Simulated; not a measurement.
**Optical spectrum of HfO2, level by level**

How far do the settings move the optical read-outs of HfO2?

Calculated with an electronic-structure code; DFT, PBE, plane-wave PAW, default files, scalar-relativistic, independent-particle optical response without local fields.

In doubt: masses and optical values from hybrid runs of this build are listed as unsure, which bears on optical spectra.

**1. The structure**

Symmetry: Fm-3m, No. 225, cubic system. The conventional cell has a = 5.115 Å, b = 5.115 Å, c = 5.115 Å, α = 90.00°, β = 90.00°, γ = 90.00°. Hf has 8 O at 2.21 Å nearest. Nearest to O lie 4 Hf at 2.21 Å. Farther neighbours and most contacts between anions are not listed.

**2. Spectrum**

With the density converged, the vertical transitions are summed over the zone.

input.yaml reads:

```yaml
crystal:
  lattice:
    - [0.0, 2.5575, 2.5575]
    - [2.5575, 0.0, 2.5575]
    - [2.5575, 2.5575, 0.0]
  atoms:
    - { symbol: Hf, position: [0.0, 0.0, 0.0] }
    - { symbol: O, position: [0.75, 0.75, 0.75] }
    - { symbol: O, position: [0.25, 0.25, 0.25] }
kpoints:
  mp_grid: { grid: [8, 8, 8] }
scf:
  occupations: { method: fixed }
hamiltonian:
  xc: pbe
  pseudopotentials: { kind: paw }
output:
  optics:
    e_range: [0, 20]
    de: 0.05
    sigma: 0.1
    nscf_kmesh: { grid: [10, 10, 10] }
    bands: { spectra_wanted_up_to: 20 }
```

Run with:

```sh
dft run input.yaml --threads 4 --pin off --max-ram 8192MiB --backend cpu --events-out ev --progress --plain --runs-dir out
```

Numbers of over 12 decimals in the logs are rounded to 6 here.

What it wrote:

```text
[...]
Crystal: 3 atoms, lattice volume = 33.456 Å³
Basis set: ecut = 420 eV, 645 PW (Γ)
Bands: 23, of which v1, the nominal top of the filled ones, is band 19 counted from 1 (18 counted from 0)
[...]
Space group: Fm-3m (ITA 225), of the structure as read, at distance tolerance 3.2e-5 Å
k-points: 29 of 512
[...]
preconditioner: auto → none  [insulator: Δε(μ)=3.739 eV  Ē_g=18.148 eV  n_scr=14 (ndim 8)  ℏωp=38.5 eV  f_vac=0.066  ε∞_Penn≈5.5]
[...]
SCF 1 converged in 9 iterations: F = -16861.407318 eV  dr2 = 8.81e-12
[...]
SCF converged after 9 iterations
Free energy (F): -16861.407318 eV
[...]
Fermi energy:    15.524900 eV
[...]
(head of the table of spectra)
# eps_inf(xx yy zz) = 5.493099 5.493099 5.493099
# eps_inf_bands = all
# eps_inf_summed_bands(xx yy zz) = 5.397872 5.397872 5.397872
# eps_inf_completed(xx yy zz) = 5.493099 5.493099 5.493099
# k_sum = mesh_cells
# eps2_relative_error = 0.0015
# eps_inf_relative_error = 0.0038
# f_sum_n_eff(xx yy zz) = 19.018494 19.018494 19.018494 of n_electrons = 38.000000
# f_sum_n_eff_momentum_only(xx yy zz) = 16.885511 16.885511 16.885511
# n_bands = 39
# n_bands_set_by = photon_energy
# valid_up_to_ev = 32.865854
# evaluated_top_ev = 97.750000
# all_electron_strengths = true
# band_completion = completed
# lanczos_steps = 7
# wanted_up_to_ev = 20.000000
# change_inside_cells = 0.0003 (estimated)
```

Run time: 9.6 s. Hardware: 4 threads of Arm Neoverse V1, shared host; peak memory 0.7 GiB; 35 s of CPU time.

Read-outs, printed or worked out from the files:

- electronic dielectric constant ε∞, mean over x, y and z (by symmetry where fewer were run): 5.493
- absorption onset, first axis (α over 10⁴ cm⁻¹, or the direct gap if that lies higher): 4.352 eV
- main peak of Im epsilon, first axis: 9.102 eV
- centre of weight of the strongest loss peak in the window: 14.65 eV
- least direct gap on the mesh: 3.720 eV
- bands summed: 39
- spectra valid up to: 32.87 eV
- program's estimate of the k-sum error in Im epsilon: 0.15 %
- electrons in the f-sum: 19.02

Im ε, any direction against photon energy; read off at these points:

| photon energy (eV) | Im ε, any direction |
| --- | --- |
| 3.50 | 0 |
| 4.00 | 0.00347 |
| 4.50 | 1.13 |
| 5.00 | 3.97 |
| 5.15 | 4.75 |
| 5.50 | 3.30 |
| 6.00 | 3.51 |
| 6.50 | 5.66 |
| 7.00 | 5.93 |
| 7.50 | 8.54 |
| 7.85 | 10.1 |
| 8.00 | 9.17 |
| 8.50 | 10.2 |
| 8.60 | 10.5 |
| 9.00 | 10.2 |
| 9.10 | 11.6 |
| 9.50 | 6.67 |
| 10.00 | 4.45 |
| 10.50 | 3.81 |
| 11.00 | 3.50 |
| 11.40 | 4.61 |
| 11.50 | 4.37 |
| 12.00 | 2.49 |
| 12.50 | 1.53 |
| 13.00 | 1.07 |
| 13.50 | 1.27 |
| 14.00 | 1.30 |
| 14.50 | 1.47 |
| 15.00 | 0.858 |
| 15.50 | 1.49 |
| 16.00 | 0.968 |
| 16.50 | 0.800 |
| 17.00 | 0.919 |
| 17.50 | 1.51 |
| 18.00 | 1.18 |
| 18.50 | 0.699 |
| 19.00 | 0.764 |
| 19.50 | 1.51 |
| 20.00 | 1.75 |

The most distinct maxima of the Im ε, any direction lie at 5.15, 9.10 and 17.75 eV, the highest at 9.1 eV. 

**3. Base functional on a coarse mesh, 8×8×8**

To tell the functional's effect from that of the sum over k, the base functional is repeated as a sum at the points of a coarse mesh.

input.yaml, the sections that differ from step 2:

```yaml
kpoints:
  mp_grid: { grid: [6, 6, 6] }
scf:
  occupations: { method: fixed }
  n_extra_bands: 14
output:
  optics:
    e_range: [0, 12]
    de: 0.05
    sigma: 0.2
    nscf_kmesh: { grid: [8, 8, 8] }
    kdotp_interpolation: "off"
    bands: scf
# crystal, hamiltonian: as in step 2
```

What it wrote:

```text
[...]
Crystal: 3 atoms, lattice volume = 33.456 Å³
Basis set: ecut = 420 eV, 645 PW (Γ)
Bands: 33, of which v1, the nominal top of the filled ones, is band 19 counted from 1 (18 counted from 0)
[...]
k-points: 16 of 216
[...]
SCF 1 converged in 9 iterations: F = -16861.407419 eV  dr2 = 1.65e-12
[...]
SCF converged after 9 iterations
Free energy (F): -16861.407419 eV
[...]
Fermi energy:    15.524940 eV
[...]
(head of the table of spectra)
# eps_inf(xx yy zz) = 5.346636 5.346636 5.346636
# eps_inf_bands = summed_by_request
# eps_inf_summed_bands(xx yy zz) = 5.346636 5.346636 5.346636
# k_sum = mesh_points (output.optics.kdotp_interpolation: off)
# eps_inf_relative_error = 0.0057
# f_sum_n_eff(xx yy zz) = 17.555691 17.555691 17.555691 of n_electrons = 38.000000
# f_sum_n_eff_momentum_only(xx yy zz) = 15.848451 15.848451 15.848451
# n_bands = 33
# valid_up_to_ev = 23.497535
# evaluated_top_ev = 89.900000
# all_electron_strengths = true
```

The job ended after 1.4 s (4 threads; peak memory 0.23 GiB; 3.9 s of CPU time).

This step gave:

```
electronic dielectric constant ε∞, mean over x, y and z (by symmetry where fewer were run) : 5.347
bands summed                                                                               : 33
spectra valid up to                                                                        : 23.50 eV
electrons in the f-sum                                                                     : 17.56
```

The sum runs over mesh points 0.27 Å⁻¹ apart with no interpolation, so peaks are partly noise of the mesh and static values carry its error.

The runs together. Table of Im ε by photon energy; read off at these points:

| photon energy (eV) | base run | base functional on a coarse mesh, 8×8×8 |
| --- | --- | --- |
| 3.0 | 0 | 0 |
| 4.0 | 0.00347 | 0.00450 |
| 5.0 | 3.97 | 3.95 |
| 5.2 | 4.71 | 5.20 |
| 6.0 | 3.51 | 3.77 |
| 7.0 | 5.93 | 8.57 |
| 7.8 | 9.95 | 10.1 |
| 8.0 | 9.17 | 11.0 |
| 8.6 | 10.5 | 8.68 |
| 9.0 | 10.2 | 11.7 |
| 10.0 | 4.45 | 4.60 |
| 11.0 | 3.50 | 3.45 |
| 11.4 | 4.61 | 4.34 |
| 12.0 | 2.49 | 2.17 |
| 13.0 | 1.07 | - |
| 14.0 | 1.30 | - |
| 15.0 | 0.858 | - |
| 16.0 | 0.968 | - |
| 17.0 | 0.919 | - |
| 18.0 | 1.18 | - |
| 19.0 | 0.764 | - |
| 20.0 | 1.75 | - |

ε∞ goes from 5.49 to 5.35 and the least direct gap stays at 3.72 eV, in 15 % of the base run's time. The lines are 0.2 eV wide here and 0.1 eV there, which moves peaks by itself. This run lacks the estimate for the higher bands; the summed bands alone gave 5.40 in the other.

**4. Hybrid HSE06**

A hybrid functional mixes in exact exchange, which opens the gap towards quasiparticle values at a higher cost.

This step: DFT, HSE06, plane-wave PAW, default files, scalar-relativistic, independent-particle optical response without local fields.

input.yaml, as its differences from that of step 3:

```diff
@@ -15,3 +15,3 @@
 hamiltonian:
-  xc: pbe
+  xc: hse06
   pseudopotentials: { kind: paw }
@@ -23,3 +23,2 @@
     nscf_kmesh: { grid: [8, 8, 8] }
-    kdotp_interpolation: "off"
     bands: scf
```

What it wrote:

```text
[...]
Crystal: 3 atoms, lattice volume = 33.456 Å³
Basis set: ecut = 420 eV, 645 PW (Γ)
Bands: 33, of which v1, the nominal top of the filled ones, is band 19 counted from 1 (18 counted from 0)
[...]
k-points: 16 of 216
[...]
SCF 4 converged in 4 iterations: F = -16861.596766 eV  dr2 = 5.81e-13
[...]
Free energy (F): -16861.596766 eV
[...]
Fermi energy:    14.493912 eV
[...]
(head of the table of spectra)
# eps_inf(xx yy zz) = 4.214023 4.214023 4.214023
# eps_inf_bands = summed_by_request
# eps_inf_summed_bands(xx yy zz) = 4.214023 4.214023 4.214023
# k_sum = mesh_points (a hybrid's exchange is known at the k-points alone)
# f_sum_n_eff(xx yy zz) = 19.387076 19.387076 19.387076 of n_electrons = 38.000000
# f_sum_n_eff_momentum_only(xx yy zz) = 14.188779 14.188779 14.188779
# n_bands = 33
# valid_up_to_ev = 17.436046
# evaluated_top_ev = 95.000000
# all_electron_strengths = true
```

The job ended after 12 min (4 threads; peak memory 1.2 GiB).

This step gave:

* electronic dielectric constant ε∞, mean over x, y and z (by symmetry where fewer were run): 4.214
* least direct gap on the mesh: 5.311 eV
* spectra valid up to: 17.44 eV
* electrons in the f-sum: 19.39

The sum runs over mesh points 0.27 Å⁻¹ apart with no interpolation, so peaks are partly noise of the mesh and static values carry its error.

The Im ε has structure finer than the step of the table below, so its rows give means over 0.25 eV, whole bins alone (the curve runs from 0 to 12 eV). Peaks (eV: height): yardstick 5.200: 5.20, 6.450: 5.67, 7.100: 9.45, 8.000: 11.0, 9.050: 11.8; hybrid HSE06 6.950: 3.91, 8.250: 5.02, 8.900: 7.21, 9.650: 9.83, 11.000: 9.93.

The runs together. Table of Im ε by photon energy; means over each step:

| photon energy (eV) | yardstick | hybrid HSE06 |
| --- | --- | --- |
| 3.75 | 4.8e-5 | 0 |
| 4.00 | 0.0111 | 0 |
| 4.25 | 0.260 | 0 |
| 4.50 | 1.21 | 0 |
| 4.75 | 2.34 | 0 |
| 5.00 | 3.96 | 0 |
| 5.25 | 4.88 | 0 |
| 5.50 | 3.19 | 2.2e-4 |
| 5.75 | 3.10 | 0.0168 |
| 6.00 | 3.80 | 0.243 |
| 6.25 | 4.81 | 0.921 |
| 6.50 | 5.37 | 1.82 |
| 6.75 | 4.30 | 2.97 |
| 7.00 | 8.07 | 3.69 |
| 7.25 | 7.90 | 2.18 |
| 7.50 | 6.09 | 2.06 |
| 7.75 | 9.20 | 3.01 |
| 8.00 | 10.8 | 3.29 |
| 8.25 | 9.77 | 4.74 |
| 8.50 | 8.76 | 4.12 |
| 8.75 | 9.58 | 6.24 |
| 9.00 | 11.4 | 6.72 |
| 9.25 | 8.67 | 4.88 |
| 9.50 | 6.42 | 8.07 |
| 9.75 | 5.75 | 9.27 |
| 10.00 | 4.60 | 8.21 |
| 10.25 | 3.92 | 7.48 |
| 10.50 | 3.35 | 7.16 |
| 10.75 | 4.01 | 8.21 |
| 11.00 | 3.57 | 9.57 |
| 11.25 | 4.06 | 7.27 |
| 11.50 | 4.16 | 5.95 |
| 11.75 | 3.29 | 4.81 |

Against “base functional on a coarse mesh, 8×8×8”: ε∞ goes from 5.35 to 4.21 and the least direct gap goes from 3.72 to 5.31 eV, at 507 times that run's time.

**5. Functional LDA**

Another local or semilocal functional on the same cell shows how much of the result is the choice of functional.

This step: DFT, LDA, plane-wave PAW, default files, scalar-relativistic, independent-particle optical response without local fields.

input.yaml reads:

```yaml
crystal:
  lattice:
    - [0.0, 2.5575, 2.5575]
    - [2.5575, 0.0, 2.5575]
    - [2.5575, 2.5575, 0.0]
  atoms:
    - { symbol: Hf, position: [0.0, 0.0, 0.0] }
    - { symbol: O, position: [0.75, 0.75, 0.75] }
    - { symbol: O, position: [0.25, 0.25, 0.25] }
kpoints:
  mp_grid: { grid: [8, 8, 8] }
scf:
  occupations: { method: fixed }
hamiltonian:
  xc: lda
  pseudopotentials: { kind: paw }
output:
  optics:
    e_range: [0, 20]
    de: 0.05
    sigma: 0.1
    nscf_kmesh: { grid: [10, 10, 10] }
    bands: { spectra_wanted_up_to: 20 }
```

What it wrote:

```text
[...]
Crystal: 3 atoms, lattice volume = 33.456 Å³
Basis set: ecut = 420 eV, 645 PW (Γ)
Bands: 23, of which v1, the nominal top of the filled ones, is band 19 counted from 1 (18 counted from 0)
[...]
k-points: 29 of 512
[...]
SCF 1 converged in 9 iterations: F = -16592.865878 eV  dr2 = 1.60e-13
[...]
SCF converged after 9 iterations
Free energy (F): -16592.865878 eV
[...]
Fermi energy:    15.121040 eV
[...]
(head of the table of spectra)
# eps_inf(xx yy zz) = 5.693811 5.693811 5.693811
# eps_inf_bands = all
# eps_inf_summed_bands(xx yy zz) = 5.598520 5.598520 5.598520
# eps_inf_completed(xx yy zz) = 5.693811 5.693811 5.693811
# k_sum = mesh_cells
# eps2_relative_error = 0.0017
# eps_inf_relative_error = 0.0038
# f_sum_n_eff(xx yy zz) = 19.021364 19.021364 19.021364 of n_electrons = 38.000000
# f_sum_n_eff_momentum_only(xx yy zz) = 16.947231 16.947231 16.947231
# n_bands = 39
# n_bands_set_by = photon_energy
# valid_up_to_ev = 32.733564
# evaluated_top_ev = 97.600000
# all_electron_strengths = true
# band_completion = completed
# lanczos_steps = 7
# wanted_up_to_ev = 20.000000
# change_inside_cells = 0.0003 (estimated)
```

Run time: 9.6 s. Hardware: 4 threads; peak memory 0.73 GiB.

Numbers from this step:

| Item | Value |
| --- | --- |
| electronic dielectric constant ε∞, mean over x, y and z (by symmetry where fewer were run) | 5.694 |
| absorption onset, first axis (α over 10⁴ cm⁻¹, or the direct gap if that lies higher) | 4.161 eV |
| main peak of Im epsilon, first axis | 8.975 eV |
| centre of weight of the strongest loss peak in the window | 14.84 eV |
| least direct gap on the mesh | 3.505 eV |
| bands summed | 39 |
| spectra valid up to | 32.73 eV |
| program's estimate of the k-sum error in Im epsilon | 0.17 % |
| electrons in the f-sum | 19.02 |

The runs together. The Im ε by photon energy; read off at these points:

| photon energy (eV) | base run | functional LDA |
| --- | --- | --- |
| 3.50 | 0 | 4.7e-5 |
| 4.00 | 0.00347 | 0.0137 |
| 4.50 | 1.13 | 2.54 |
| 5.00 | 3.97 | 5.11 |
| 5.15 | 4.75 | 4.23 |
| 5.50 | 3.30 | 3.57 |
| 6.00 | 3.51 | 4.21 |
| 6.50 | 5.66 | 5.62 |
| 7.00 | 5.93 | 6.40 |
| 7.50 | 8.54 | 8.71 |
| 7.85 | 10.1 | 9.66 |
| 8.00 | 9.17 | 8.97 |
| 8.50 | 10.2 | 10.8 |
| 8.60 | 10.5 | 10.5 |
| 9.00 | 10.2 | 11.7 |
| 9.10 | 11.6 | 9.53 |
| 9.50 | 6.67 | 6.22 |
| 10.00 | 4.45 | 4.24 |
| 10.50 | 3.81 | 3.80 |
| 11.00 | 3.50 | 3.41 |
| 11.40 | 4.61 | 4.50 |
| 11.50 | 4.37 | 4.12 |
| 12.00 | 2.49 | 2.31 |
| 12.50 | 1.53 | 1.49 |
| 13.00 | 1.07 | 1.31 |
| 13.50 | 1.27 | 1.68 |
| 14.00 | 1.30 | 1.67 |
| 14.50 | 1.47 | 1.16 |
| 15.00 | 0.858 | 0.818 |
| 15.50 | 1.49 | 0.923 |
| 16.00 | 0.968 | 1.08 |
| 16.50 | 0.800 | 0.830 |
| 17.00 | 0.919 | 1.04 |
| 17.50 | 1.51 | 1.99 |
| 18.00 | 1.18 | 0.898 |
| 18.50 | 0.699 | 0.641 |
| 19.00 | 0.764 | 1.34 |
| 19.50 | 1.51 | 1.67 |
| 20.00 | 1.75 | 1.84 |

ε∞ goes from 5.49 to 5.69, the least direct gap goes from 3.72 to 3.50 eV, the onset goes from 4.35 to 4.16 eV and the main peak goes from 9.10 to 8.98 eV, at about the same cost.

[end of part 1 of 2]

[Logs are printed without paths, hosts, clocks, repeated set-up lines and the standing remarks that a program may print on its own settings, such as how far it seeks lower states.]

[Hosts, paths, dates, database ids (printed as entryN), source tags and the programs' standing remarks are cut or masked in the printed files.]
